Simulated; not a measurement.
# C (Fd-3m): Pt_C, q = −1, part 2 of 2

How does the lattice of C (Fd-3m) respond to Pt_C at charge −1, and which states lie at the filling edge? The model is a cell of 128 host atoms with 1 C taken out and 1 Pt put in.

Plane-wave PAW DFT, PBEsol; relaxation and single points of a defect supercell at fixed charge in a uniform background.

So far: Set-up; Geometry, PBEsol.

## 3. Single point

Level of this step: plane-wave PAW DFT, PBEsol; single point of a charged defect supercell on the structure relaxed with PBEsol; PAW set soft_1.

Defect states can disperse in a cell of this size, so the energy is taken again at a 2×2×2 shifted mesh, on the relaxed structure. This run also reports how far each state near the gap is spread, and the spin density at the nuclei.

The sampling is now a 2×2×2 shifted mesh.

The input, qm1_M1.point/input.yaml:

```yaml
crystal:
  checkpoint: "../qm1_M1.relax.run"
  host: checkpoint
total_charge: -1
basis:
  ecutwfc: 420
  xc_grid: 2
hamiltonian:
  xc: pbesol
  pseudopotentials: { kind: paw, paw: { folder: soft_1 }, xc_functional: pbe }
kpoints:
  mp_grid: { grid: [2, 2, 2], shift: [0.5, 0.5, 0.5] }
magnetization:
  spin_polarized: true
  initial_magnetization: 1
  spin_locking: { lock_magnetization: hard }
scf:
  occupations: { method: fermi_dirac, width: 0.01 }
  max_iter: 80
output:
  forces: true
  eigenvalues: true
  charged_corrections:
    epsilon: 5.87
    static_epsilon: 5.87
    defect_position: [0.5, 0.5, 0.5]
  eigenstates: { localisation: true }
  populations: true
  efg: {}
  band_densities: [{ bands: [v1, v1] }, { bands: [c1, c1] }]
  write_density: true
  write_potential: true
  volumetric_format: npy
  elf: true
checkpoint:
  read: "../qm1_M1.relax.run"
  write: "../qm1_M1.point.run"
  compress: false
  write_wavefunctions: false
  write_every: 100000
```

The run is started by

```bash
$ dft run input.yaml --threads 4 --pin off --max-ram 7536MiB --backend cpu --events-out ev --progress --plain --runs-dir out
```

Numbers of over 12 decimals in the logs are rounded to 6 here.

The log of the run:

```text
[...]
crystal.checkpoint: the structure is that of <dir>, a `relax` run, at its step 13: its result, under pbesol at a charge of -1 e; 128 atoms read, 0 with a starting moment; crystal.structure_sha256 for this input is
Pt: output.efg is read without spin–orbit coupling, which moves field gradients at and beside such atoms by some per cent and up to a factor of two; PAW files take it under magnetization.noncollinear and magnetization.spin_orbit
[...]
Crystal: 128 atoms, lattice volume = 718.100 Å³
Basis set: ecut = 420 eV, 14163 PW (Γ), exchange–correlation on 144×144×144 points (8 copies of the dense FFT grid, shifted against one another)
Bands: 392, of which v1, the nominal top of the filled ones, is band 264 counted from 1 (263 counted from 0)
Symmetry: 1 space group operations
[...]
k-points: 4 of 8 (time reversal used)
[...]
Stability of the state it starts from, as read at its close in the collinear treatment: not read negative (Ritz values of 1 − χ₀K, real part plus size of imaginary part, from 0.79 to 1.4, by its mixing steps under no symmetry); [...]
Starting moments: Σ|m| = 1 μB on 128 of 128 sites; this step starts from the density that it was given
[...]
iter 1 solved again at ethr=3.53e-5 eV; its pass at ethr=3.10e-3 eV (dr2=1.86e-1 eV) is discarded
[...]
SCF iter  10: F=-43682.407240 eV  HF=-43682.407240 eV  |F-HF|=2.26e-10  |Δ(HF+E_count)|=   2.72e-9  Δρ=2.57e-7 (↑2.04e-7 ↓2.57e-7)  dr2=5.77e-10  dr2_m=2.32e-10  M=1.000 μB ∫|m|=1.133 μB  ethr=1.44e-12  ⟨swp⟩=7.0  Hψ=13278  notcnv=0
SCF 1 converged in 10 iterations: F = -43682.407240 eV  dr2 = 5.77e-10
[...]
SCF converged after 10 iterations
[...]
Magnetization: 1.0000 μB (264.0000 up, 263.0000 down)
Absolute magnetization: 1.1368 μB (∫|ρ↑−ρ↓|, with the PAW one-centre terms)
[...]
Per-site moments (μB) at R_I (Å): [(-3.47571511074039e-5, 0.634489), (0.000346309, 0.633891), (4.325052381742345e-5, 0.633845), [... 125 left out ...]
Free energy (F): -43682.407240 eV
[...]
Internal energy: -43682.406361 eV  (E = F + TS)
E sigma→0 (E₀):  -43682.406801 eV
Entropy (-TS):   -0.000879 eV (-0.007 meV/atom)
Fermi energy:    17.116357 (↑ 17.116357, ↓ 17.043250) eV
[...]
--- Forces (eV/Å), atoms counted from 1 ---
  atom   1  C      0.03598060     0.03644085     0.03112049
  atom   2  C     -0.05138004    -0.05097660    -0.01462210
  [... 50 atoms left out ...]
  atom  53  C      0.02178463    -0.00431123     0.02169035
  atom  54  C     -0.11529932     0.55544068    -0.06680534
  atom  55  C      0.01870506    -0.16700475     0.02632833
  [... 22 atoms left out ...]
  atom  78  C      0.55137691    -0.11214693    -0.07376878
  atom  79  C     -0.16842696     0.01934344     0.02546720
  [... 4 atoms left out ...]
  atom  84  C     -0.08278377    -0.08575730     0.60870432
  atom  85  Pt    -0.04637745    -0.05265428    -0.20083646
  atom  86  C     -0.08641338    -0.08369393    -0.14839994
  [... 4 atoms left out ...]
  atom  91  C     -0.16157236     0.06834255     0.04706889
  [... 23 atoms left out ...]
  atom 115  C      0.06926233    -0.16101029     0.04657927
  [... 13 atoms left out ...]
  max |Σ_I F_I| component: 9.59e-6 eV/Å
--- PAW observables at the nuclei: V_zz in 10²¹ V/m², potentials from the cell's mean, atoms counted from 1 ---
  [... 104 lines on atoms farther from the defect left out ...]
  atom  53  C  V_zz =    -0.838989   η = 0.1030   by run symmetry: allowed
            electrostatic potential = -420.044062 V   contact ρ = 860.086111 e/Å³   contact ρ_s (e/Å³): all electrons -0.018836, valence -0.021455
  atom  54  C  V_zz =    -1.340120   η = 0.2993   by run symmetry: allowed
[...]
atom  55  C  V_zz =    -0.581385   η = 0.1545   by run symmetry: allowed
[...]
atom  78  C  V_zz =    -1.340318   η = 0.3003   by run symmetry: allowed
[...]
atom  79  C  V_zz =    -0.580419   η = 0.1553   by run symmetry: allowed
[...]
atom  84  C  V_zz =    -2.376895   η = 0.3308   by run symmetry: allowed
[...]
atom  85  Pt V_zz =   -98.829580   η = 0.2331   by run symmetry: allowed
[...]
atom  86  C  V_zz =    -4.851413   η = 0.0814   by run symmetry: allowed
[...]
atom  91  C  V_zz =    -0.612972   η = 0.4639   by run symmetry: allowed
[...]
atom 115  C  V_zz =    -0.613455   η = 0.4637   by run symmetry: allowed
[...]
--- Charged-cell corrections in eV (Makov–Payne, q = -1.000 e, ε = 5.870) ---
[...]
E_corr1          = +0.395605  (monopole, q²α_M/2εL)
[...]
--- Band table (eV; the first three rows and the last of 8) ---
[...]
[... further k-points left out ...]
--- Löwdin populations: 128 sites ---
  site symbol       q [e]    m [muB]
     0      C      3.9925    -0.0000
     1      C      3.9927     0.0007
  [... 50 atoms left out ...]
    52      C      3.9924    -0.0036
    53      C      4.1482     0.1883
    54      C      4.0036    -0.0045
  [... 22 atoms left out ...]
    77      C      4.1481     0.1881
    78      C      4.0037    -0.0045
  [... 4 atoms left out ...]
    83      C      4.1939    -0.0215
    84     Pt     17.0798     0.2261
    85      C      4.3316     0.0943
  [... 4 atoms left out ...]
    90      C      4.0135     0.0037
  [... 23 atoms left out ...]
   114      C      4.0134     0.0037
  [... 13 atoms left out ...]
  spilling = 0.003614 (of n_electrons = 527.000000)
--- Band densities, each state counted as filled ---
  window                                       electrons  max residual (eV)  cut levels
  bands: [v1, v1]                    1.000000 + 1.000000             4.2e-4           1
  bands: [c1, c1]                    1.000000 + 1.000000             3.7e-4           1
```

It took 6.8 min on 4 threads of Arm Neoverse V1, shared host; peak memory 5.7 GiB; 25 min of CPU time.

Reading the cycles: dr2 is the Hartree energy of the density residual (eV), the measure of convergence; HF is the Harris–Foulkes estimate of the energy, which meets the free energy F at convergence.

Under PBEsol at a 2×2×2 shifted mesh the largest force component on this structure is 0.61 eV/Å, so it isn't at rest in these settings.

States next to the filling edge at the first k-point, on the run's own zero (eigenstates.tsv). The participation number counts the atoms that a state is spread over, of 128; bands count from 0.

```
spin  band  energy (eV)  occupation  participation  largest share on  share
down   257       12.848        1.00            4.9              Pt85   0.44
down   258       13.027        1.00            4.4              Pt85   0.47
down   259       13.124        1.00          112.4              Pt85   0.04
down   260       13.572        1.00          122.0              Pt85   0.02
down   261       13.587        1.00          121.7              Pt85   0.02
down   262       16.909        1.00            9.0              Pt85   0.22
down   263       17.468        0.00           10.6              Pt85   0.23
down   264       17.563        0.00           12.4              Pt85   0.22
down   265       18.405        0.00          118.0               C83   0.01
down   266       18.442        0.00          115.9               C46   0.01
down   267       18.480        0.00          115.2               C43   0.02
  up   257       12.774        1.00            6.7              Pt85   0.38
  up   258       12.958        1.00            4.9              Pt85   0.44
  up   259       13.109        1.00          118.2              Pt85   0.03
  up   260       13.565        1.00          122.1              Pt85   0.02
  up   261       13.574        1.00          121.4              Pt85   0.02
  up   262       16.798        1.00            8.8               C86   0.23
  up   263       17.149        0.04            9.7              Pt85   0.24
  up   264       17.431        0.00           11.1              Pt85   0.23
  up   265       18.397        0.00          118.0               C83   0.01
  up   266       18.434        0.00          115.1               C46   0.01
  up   267       18.472        0.00          115.5               C43   0.02
```

Valence electrons by atom (Löwdin), nearest atoms first, with the excess over far atoms of the same element, which can also hold differences between inequivalent host sites (the log counts sites from 0):

```
atom  distance from the centre (Å)  electrons  excess
Pt85                          0.13     17.080       -
 C54                          1.82      4.148   0.155
 C78                          1.82      4.148   0.155
 C84                          1.83      4.194   0.201
 C86                          1.98      4.332   0.339
 C55                          2.54      4.004   0.011
 C79                          2.54      4.004   0.011
 C91                          2.55      4.013   0.021
```

The largest moments in the atoms' spheres: Pt85 0.14, C54 0.07, C78 0.07, C86 0.04, C30 0.01, C102 0.01 μB.

Contact couplings A = (2/3) μ0 ge μB gN μN ρs / (2S h), for each element's most abundant magnetic isotope:

```
atom  isotope  distance from the centre (Å)  contact spin density (e/Å³)  A (MHz)
 C30      13C                          3.91                        0.158     26.3
C102      13C                          3.91                        0.158     26.3
C118      13C                          3.92                        0.134     22.4
 C94      13C                          3.92                        0.134     22.3
 C22      13C                          3.90                       0.0996     16.6
 C70      13C                          3.90                       0.0993     16.5
C116      13C                          2.94                       0.0979     16.3
 C92      13C                          2.93                       0.0978     16.3
Pt85    195Pt                          0.13                      -0.0992    -14.3
 C72      13C                          3.90                       0.0850     14.2
```

Spin density in the ac plane at fractional y = 0.500, through the centre, with atoms of C and Pt within 0.45 Å of it.

Values in units of 1e-2 e/Å³, 13 rows by 16 columns, each cell a mean:
```
 0.1  0.0  0.0  0.0  0.0  0.0  0.0  0.0  0.0  0.0  0.0  0.0  0.0  0.0  0.0  0.2
 0.0  0.4  0.2  0.0  0.2  0.0  0.0 -0.1 -0.1  0.0  0.0  0.0  0.0  0.0  0.0  0.0
 0.0  0.4  0.5 -0.1  0.2  0.1  0.0  0.0  0.0  0.0  0.0  0.0  0.0  0.0  0.0  0.0
 0.0  0.0  0.0 -0.2 -0.4  0.0 -0.1 -0.1  0.1 -0.1  0.0  0.0  0.0  0.0  0.0  0.0
 0.0  0.2  0.1  0.5  0.4  1.4 -0.4 -0.9 -0.1  0.6  0.5  0.1  0.2  0.1  0.1  0.1
 0.2  0.7  0.7  0.1  0.4  3.3  1.1  5.5  4.2  1.6  0.8  0.5  0.5  1.2  0.2  0.4
 0.3  0.2  0.4  0.0 -0.2  0.9  1.4  7.8  6.4  7.7  4.1  0.2  0.0  0.4  0.2  0.4
 0.0  0.0  0.0  0.0  0.1  0.1  0.3  1.5  1.9  3.8  5.5  1.1  0.2  0.2  0.0  0.0
 0.0  0.0  0.0  0.0  0.1  0.1  0.0 -0.1 -0.5 -0.6  0.6  0.4  0.2  0.7  0.1  0.0
 0.0  0.0  0.0  0.0  0.0  0.0  0.0  0.1  0.6  0.3  0.4  0.4  0.0  0.1  0.0  0.1
 0.0  0.1  0.0  0.0  0.0  0.0  0.0  0.0  0.0  0.1  0.0  0.3  0.0  0.1  0.0  0.0
 0.0  0.0  0.0  0.0  0.0  0.0  0.0  0.0 -0.2 -0.2  0.0  0.0  0.1  0.6  0.2  0.0
 0.0  0.0  0.0  0.0  0.0  0.0  0.0  0.0 -0.1  0.0  0.0  0.0  0.0  0.1  0.0  0.0
```
Columns run along a (10.1 Å), rows up along c (10.1 Å). Atoms in or near the plane, at fractional coordinates: C at (0.00, 0.00), C at (0.00, 0.25), C at (0.00, 0.50), C at (0.00, 0.75), C at (0.25, 0.00), C at (0.25, 0.25), C at (0.24, 0.50), C at (0.25, 0.75), C at (0.50, 0.00), C at (0.50, 0.24), Pt at (0.51, 0.50), C at (0.50, 0.76), C at (0.75, 0.00), C at (0.75, 0.24) and more.

ELF of down spins in the ac plane at fractional y = 0.500, through the centre, with atoms of C and Pt within 0.45 Å of it. It is the smooth field of the valence electrons, not physical close to the nuclei.

Ten even steps from '_' (0.07) to '@' (0.86), each cell a mean:
```
::==**--::++==::==**--::++++--==**--::++==::==**--::++++
%%@@##::____++%%@@##::____==%%@@%%--__..==%%@@##::____==
##%%%%++::__::**%%%%++::..--**%%%%++::__::**@@%%++..__::
####++####++++####**####****%%##++**##++++####++####++++
%%@@####@@%%++##@@####@@%%==**@@%%##@@%%++##@@####@@%%++
..##%%**####....##%%**##%%::__++##++##%%::..##%%**##%%::
::==**--::====--++**--..==++==++**::..==++--==**--::++==
%%@@##::__..**@@%%++..__..--**@@%%++..__==%%@@##--____++
##@@%%==....==##%%**::::::::==****++==....++%%%%++::__::
####++##**==**##****++--====--==**++####++**##++**##++++
##@@####@@##++%%%%****==++**++====++%%@@++**@@%%##@@@@++
..##%%**%%%%..::##**==--==******==::==##--__**@@**##%%::
::==**----++==--++++::::--++****++::..--++--==**==::==++
%%@@##--__..++%%@@##::__::----++++::____==%%@@##--____==
**@@%%++..__::**@@%%++..__::======::____::**%%%%++..__::
####++####++++####**##**==--**####++==--++####++####++++
%%@@####@@%%++%%@@####@@%%++##%%****%%%%++%%@@####@@%%++
..##%%**%%%%....##%%**%%%%::::%%%%**%%%%::..##%%**%%%%::
::++**--::++==::==**----++==..==##++++**==..==**--::++==
%%@@##::____++%%@@##::__..++%%%%**::__..==##@@%%--__..==
##@@%%++..__::**%%%%++..__--##@@%%==..__::**@@%%++..__::
####++####++++####++####++++####**##**++++####******++++
%%@@####@@%%++%%@@####@@%%++##@@**##@@%%++%%@@####@@%%++
..##%%**%%%%....##%%**%%%%::..##%%**%%%%::..##%%**%%%%::
```
Columns run along a (10.1 Å), rows up along c (10.1 Å). Atoms in or near the plane, at fractional coordinates: C at (0.00, 0.00), C at (0.00, 0.25), C at (0.00, 0.50), C at (0.00, 0.75), C at (0.25, 0.00), C at (0.25, 0.25), C at (0.24, 0.50), C at (0.25, 0.75), C at (0.50, 0.00), C at (0.50, 0.24), Pt at (0.51, 0.50), C at (0.50, 0.76), C at (0.75, 0.00), C at (0.75, 0.24) and more.

Electrostatic potential energy in the ac plane at fractional y = 0.500, through the centre, with atoms of C and Pt within 0.45 Å of it. With pseudopotentials it is smooth inside the atoms' cores, unlike the true potential.

Values in eV, 13 rows by 16 columns, each cell a mean:
```
-24   2  13  -1 -24   2  13   0 -23   2  13  -1 -25   1  13   0
  3  -3  11  12   4  -3  11  11   3  -6  10  12   3  -3  11  12
-14  -6   1 -22 -13  -6   2 -22 -20  -6   2 -20 -15  -8   1 -20
-34   1  12 -12 -32   4  13  -4 -29   0  12  -9 -33   0  12 -11
  2   3  13  12   2   8  12   9   8   2  10  13   4   2  12  13
 -7 -12   2 -10  -5   2  -1 -35 -26  -1   5 -10  -8 -11   1  -9
-38   1   9 -24 -36   6   8 -34 -49 -28   9 -15 -38  -2   9 -20
 -2   4  14  11  -2   6  14   8 -15 -14  10  12   0   4  14  12
  0 -13   5   1   0 -12   6   6   6  -1   9   4   1 -12   5   1
-34   1   6 -27 -34   1   6 -27 -30  -4   3 -26 -32   1   6 -28
-12   4  14   7 -12   4  14   4 -17   3  13   6 -15   3  14   7
  2  -9   8   9   2  -9   8   8   2  -8   9   9   3  -8   8   9
-25  -2   3 -27 -25  -2   3 -27 -25  -4   3 -27 -24  -3   2 -27
```
Columns run along a (10.1 Å; values clipped at the 3rd and 97th percentile), rows up along c (10.1 Å). Atoms in or near the plane, at fractional coordinates: C at (0.00, 0.00), C at (0.00, 0.25), C at (0.00, 0.50), C at (0.00, 0.75), C at (0.25, 0.00), C at (0.25, 0.25), C at (0.24, 0.50), C at (0.25, 0.75), C at (0.50, 0.00), C at (0.50, 0.24), Pt at (0.51, 0.50), C at (0.50, 0.76), C at (0.75, 0.00), C at (0.75, 0.24) and more.

From the caveats of place-levels on the PBEsol run of this state at a 2×2×2 shifted mesh, each cut to its opening words:

- charge −1 (1 μB): its alignment with the host at atomic sites is doubtful: the mean over the far sites moves by +0.0635 eV from their farther parts to their nearer, more than [...]

## 4. Summary of results

```yaml
charge: −1
total_moment: 1.00 μB, locked in the input
energy_gained_in_the_first_finished_relaxation_of_this_state_as_set_up: 21.58 eV, from the randomly displaced start
largest_displacement_from_the_ideal_sites: 0.45 Å
neighbours_of_pt85: C 1.85, C 1.86, C 1.88, C 1.88, C 2.47, C 2.47, C 2.52, C 2.52 Å
correction_by_place_levels_image_charge_and_alignment_pbesol: -0.07 eV
move_of_pt85_off_its_site: 0.13 Å
states_at_the_filling_edge: highest filled above lowest empty
```

**Reading.** At charge −1 the cell relaxes by 21.58 eV from its start (a figure that depends in part on that start) in its first finished relaxation; after the last one (PBEsol) atoms stand up to 0.45 Å from the ideal sites. place-levels (PBEsol) holds charge −1 at 1 μB, and puts (0/−1) at 3.26 eV above the valence top, with a gap of 4.02 eV. The energy fell by 21.584 eV from the randomly displaced start; against the sites as typed, C86 ends farthest off, by 0.45 Å, once the mean shift is taken out. Against a neutral run at the same places, place-levels reads the difference in charge as narrow (1.27 Å where it is widest against the cell, wide from 1.42 Å); the carrier so read can be that of either run. Under PBEsol at a 2×2×2 shifted mesh, the highest filled level lies above the lowest empty one, over k-points or spin channels, under a smearing of 0.01 eV. Keep in mind: PBEsol makes the gap too small and tends to spread out bound carriers; spin–orbit coupling, which can matter with heavy atoms, is left out; force components of up to 0.61 eV/Å remain in a run at the final settings.

[Logs are printed without paths, hosts, clocks, repeated set-up lines and the standing remarks that a program may print on its own settings, such as how far it seeks lower states.]

[Hosts, paths, dates, database ids (printed as entryN), source tags and the programs' standing remarks are cut or masked in the printed files.]

[A defect's name tells the site on which it was built; relaxed atoms can leave that site.]

[For some hosts the program warned that the k-mesh of the response run may be too coarse for force constants and the static dielectric constant; such warnings are not shown here.]
